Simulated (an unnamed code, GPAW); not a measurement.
# Accuracy in the optics of WSO (model structure), part 2 of 2

How far do the settings move the optical read-outs of WSO (model structure)? The structure is a model built here, which may or may not match a known phase. The cell is first relaxed with the unnamed code.

GPAW 26.7.0; DFT, PBE, plane-wave PAW (GPAW data sets), scalar-relativistic, RPA, optical limit.

So far. Step 3 (Ground state): There is a gap, 1.54 eV on this mesh (points off the mesh can give less), so no carriers' term is needed. Step 7 (Broadening, 0.02 eV): The static polarisability stays at 4.50 Å.

### 8. One more variant

In this try the input is made faulty on purpose, to show what that does.

Contents of df.py:

```python
from gpaw.response.df import DielectricFunction

df = DielectricFunction('full.gpw', frequencies={'type': 'nonlinear', 'domega0': 0.03, 'omega2': 8},
                        ecut=50,
                        eta=0.05,
                        nbands=44,
                        txt='df.txt')
for direction in ['z']:
    df.get_dielectric_function(xc='RPA', direction=direction, filename=f'df_{direction}.csv')
```

Started as:

```bash
$ OMP_NUM_THREADS=1 python df.py
```

Numbers of over 12 decimals in the logs are rounded to 6 here.

What it wrote:

```text
Using integrator: PointIntegrator
NonLinearFrequencyDescriptor(from 0.000 to 101.651 eV, 542 points)
Nonperiodic BCs:  [False False  True]
Using integrator: PointIntegrator
NonLinearFrequencyDescriptor(from 0.000 to 101.651 eV, 542 points)
Nonperiodic BCs:  [False False  True]

Calculating chi0 body with:
    Ground state adapter containing:
    Number of spins: 1
    Number of kpoints: 576
    Number of irreducible kpoints: 61
    Number of completely occupied states: 13
    Number of partially occupied states: 13

    Linear response parametrization:
    q_c: [0.0, 0.0, 0.0]
    Number of frequency points: 542
    Planewave cutoff: 50.0
    Number of bands: 44
    Number of planewaves: 125
    Broadening (eta): 0.05

Integrating chi0 body.

Symmetries of q_c:
    Direct symmetries (Uq -> q): 6
    Indirect symmetries (TUq -> q): 6
In total 12 allowed symmetries.

61 groups of equivalent kpoints. 89.409722% reduction.

Integral kind: spectral function

Calculating chi0 optical extensions with:
    Ground state adapter containing:
    Number of spins: 1
    Number of kpoints: 576
    Number of irreducible kpoints: 61
    Number of completely occupied states: 13
    Number of partially occupied states: 13

    Linear response parametrization:
    Number of frequency points: 542
    Planewave cutoff: 50.0
    Number of bands: 44
    Number of planewaves: 125
    Broadening (eta): 0.05
Integrating chi0 head and wings.

Symmetries of q_c:
    Direct symmetries (Uq -> q): 6
    Indirect symmetries (TUq -> q): 6
In total 12 allowed symmetries.

61 groups of equivalent kpoints. 89.409722% reduction.

Integral kind: spectral function wings
```

The run finished. A setting was moved off its sound value on purpose, so it serves as a test and not as the result.

The fault put into the input: no Coulomb truncation for a sheet.

The base run's input doesn't have this fault.

### 9. Scissors of 1.5 eV

A scissors shift moves all empty bands up rigidly, as a cheap stand-in for the quasiparticle correction.

Contents of df.py:

```python
from gpaw.response.df import DielectricFunction

df = DielectricFunction('full.gpw', frequencies={'type': 'nonlinear', 'domega0': 0.03, 'omega2': 8},
                        ecut=50,
                        eta=0.05,
                        nbands=44,
                        truncation='2D',
                        eshift=1.5,
                        txt='df.txt')
for direction in ['x']:
    df.get_polarizability(xc='RPA', direction=direction, filename=f'df_{direction}.csv')
```

Started as:

```bash
$ OMP_NUM_THREADS=1 python df.py
```

What it wrote:

```text
Using integrator: PointIntegrator
NonLinearFrequencyDescriptor(from 0.000 to 101.651 eV, 542 points)
Nonperiodic BCs:  [False False  True]
Using integrator: PointIntegrator
NonLinearFrequencyDescriptor(from 0.000 to 101.651 eV, 542 points)
Nonperiodic BCs:  [False False  True]

Calculating chi0 body with:
    Ground state adapter containing:
    Number of spins: 1
    Number of kpoints: 576
    Number of irreducible kpoints: 61
    Number of completely occupied states: 13
    Number of partially occupied states: 13

    Linear response parametrization:
    q_c: [0.0, 0.0, 0.0]
[...]
Calculating chi0 optical extensions with:
    Ground state adapter containing:
    Number of spins: 1
    Number of kpoints: 576
    Number of irreducible kpoints: 61
    Number of completely occupied states: 13
    Number of partially occupied states: 13

    Linear response parametrization:
    Number of frequency points: 542
    Planewave cutoff: 50.0
    Number of bands: 44
    Number of planewaves: 125
    Broadening (eta): 0.05
Integrating chi0 head and wings.

Symmetries of q_c:
    Direct symmetries (Uq -> q): 6
    Indirect symmetries (TUq -> q): 6
In total 12 allowed symmetries.

61 groups of equivalent kpoints. 89.409722% reduction.

Integral kind: spectral function wings
```

Numbers from this step:

| Item | Value |
| --- | --- |
| static polarisability along x | 3.408 Å |

The absorbance of the free sheet has structure finer than the step of the table below, so its rows give means over 0.5 eV, whole bins alone (the curve runs from 0 to 15.0 eV). Peaks (eV: height): base run 3.38: 14.3, 4.20: 17.0, 4.93: 23.4, 8.58: 14.6, 10.31: 10.1; scissors of 1.5 eV 4.89: 19.4, 5.71: 21.7, 6.44: 28.2, 10.10: 16.5, 11.87: 11.4.

The runs together. Table of absorbance of the free sheet by photon energy; means over each step:

| photon energy (eV) | base run (%) | scissors of 1.5 eV (%) |
| --- | --- | --- |
| 0.5 | 0.00516 | 0.00171 |
| 1.0 | 0.0230 | 0.00686 |
| 1.5 | 0.0731 | 0.0170 |
| 2.0 | 0.349 | 0.0357 |
| 2.5 | 5.42 | 0.0723 |
| 3.0 | 9.67 | 0.160 |
| 3.5 | 11.7 | 0.620 |
| 4.0 | 10.3 | 8.29 |
| 4.5 | 12.3 | 13.9 |
| 5.0 | 18.8 | 16.0 |
| 5.5 | 13.3 | 13.6 |
| 6.0 | 13.4 | 15.8 |
| 6.5 | 10.8 | 22.9 |
| 7.0 | 9.33 | 16.4 |
| 7.5 | 11.8 | 16.2 |
| 8.0 | 11.4 | 13.0 |
| 8.5 | 13.7 | 11.1 |
| 9.0 | 11.5 | 13.8 |
| 9.5 | 8.55 | 13.2 |
| 10.0 | 8.25 | 15.7 |
| 10.5 | 9.29 | 13.2 |
| 11.0 | 7.35 | 9.75 |
| 11.5 | 8.23 | 9.38 |
| 12.0 | 7.81 | 10.5 |
| 12.5 | 8.25 | 8.28 |
| 13.0 | 5.16 | 9.23 |
| 13.5 | 5.04 | 8.73 |
| 14.0 | 6.11 | 9.13 |
| 14.5 | 5.34 | 5.77 |

The static polarisability goes from 4.50 to 3.41 Å.

### 10. Runs side by side

Missteps, static runs and runs along another axis are left out of this table.

The series side by side:

| no. | run | static polarisability along x (Å) |
| --- | --- | --- |
| 1 | dielectric function, RPA | 4.501 |
| 2 | broadening, 0.02 eV | 4.502 |
| 3 | scissors of 1.5 eV | 3.408 |

### 11. What came out

```
static polarisability along x : 4.50 Å
```

**Reading.** The static polarisability, missteps apart, moves most in “scissors of 1.5 eV” (-24 %). It changes by under 1 % in “broadening, 0.02 eV”. On the mesh the gap is 1.54 eV and the least direct gap 2.33 eV, so on this mesh the band edges lie at different points. Across the runs of step 10 the static polarisability along x runs from 3.41 Å (scissors of 1.5 eV) to 4.50 Å (broadening, 0.02 eV). Excitons and phonon-assisted transitions are missing; PBE gaps are as a rule too small, which pulls the onset down and the polarisability up. Spin-orbit coupling is left out although heavy atoms are present. GPAW gives the polarisability directly, with the Coulomb interaction cut off across the sheet. In this version of GPAW the matrix elements of the optical limit are incomplete, which can lower ε − 1 by up to a tenth where first-row anions or d states rule, and shift it by more in d metals. In the base run the sum runs over mesh points 0.10 Å⁻¹ apart with no interpolation, so peaks are partly noise of the mesh and static values carry its error.

[Machine, clock and banner lines and Python warnings are left out of the logs.]

[Logs are printed without paths, hosts, clocks, repeated set-up lines and the standing remarks that a program may print on its own settings, such as how far it seeks lower states.]

[Hosts, paths, dates, database ids (printed as entryN), source tags and the programs' standing remarks are cut or masked in the printed files.]
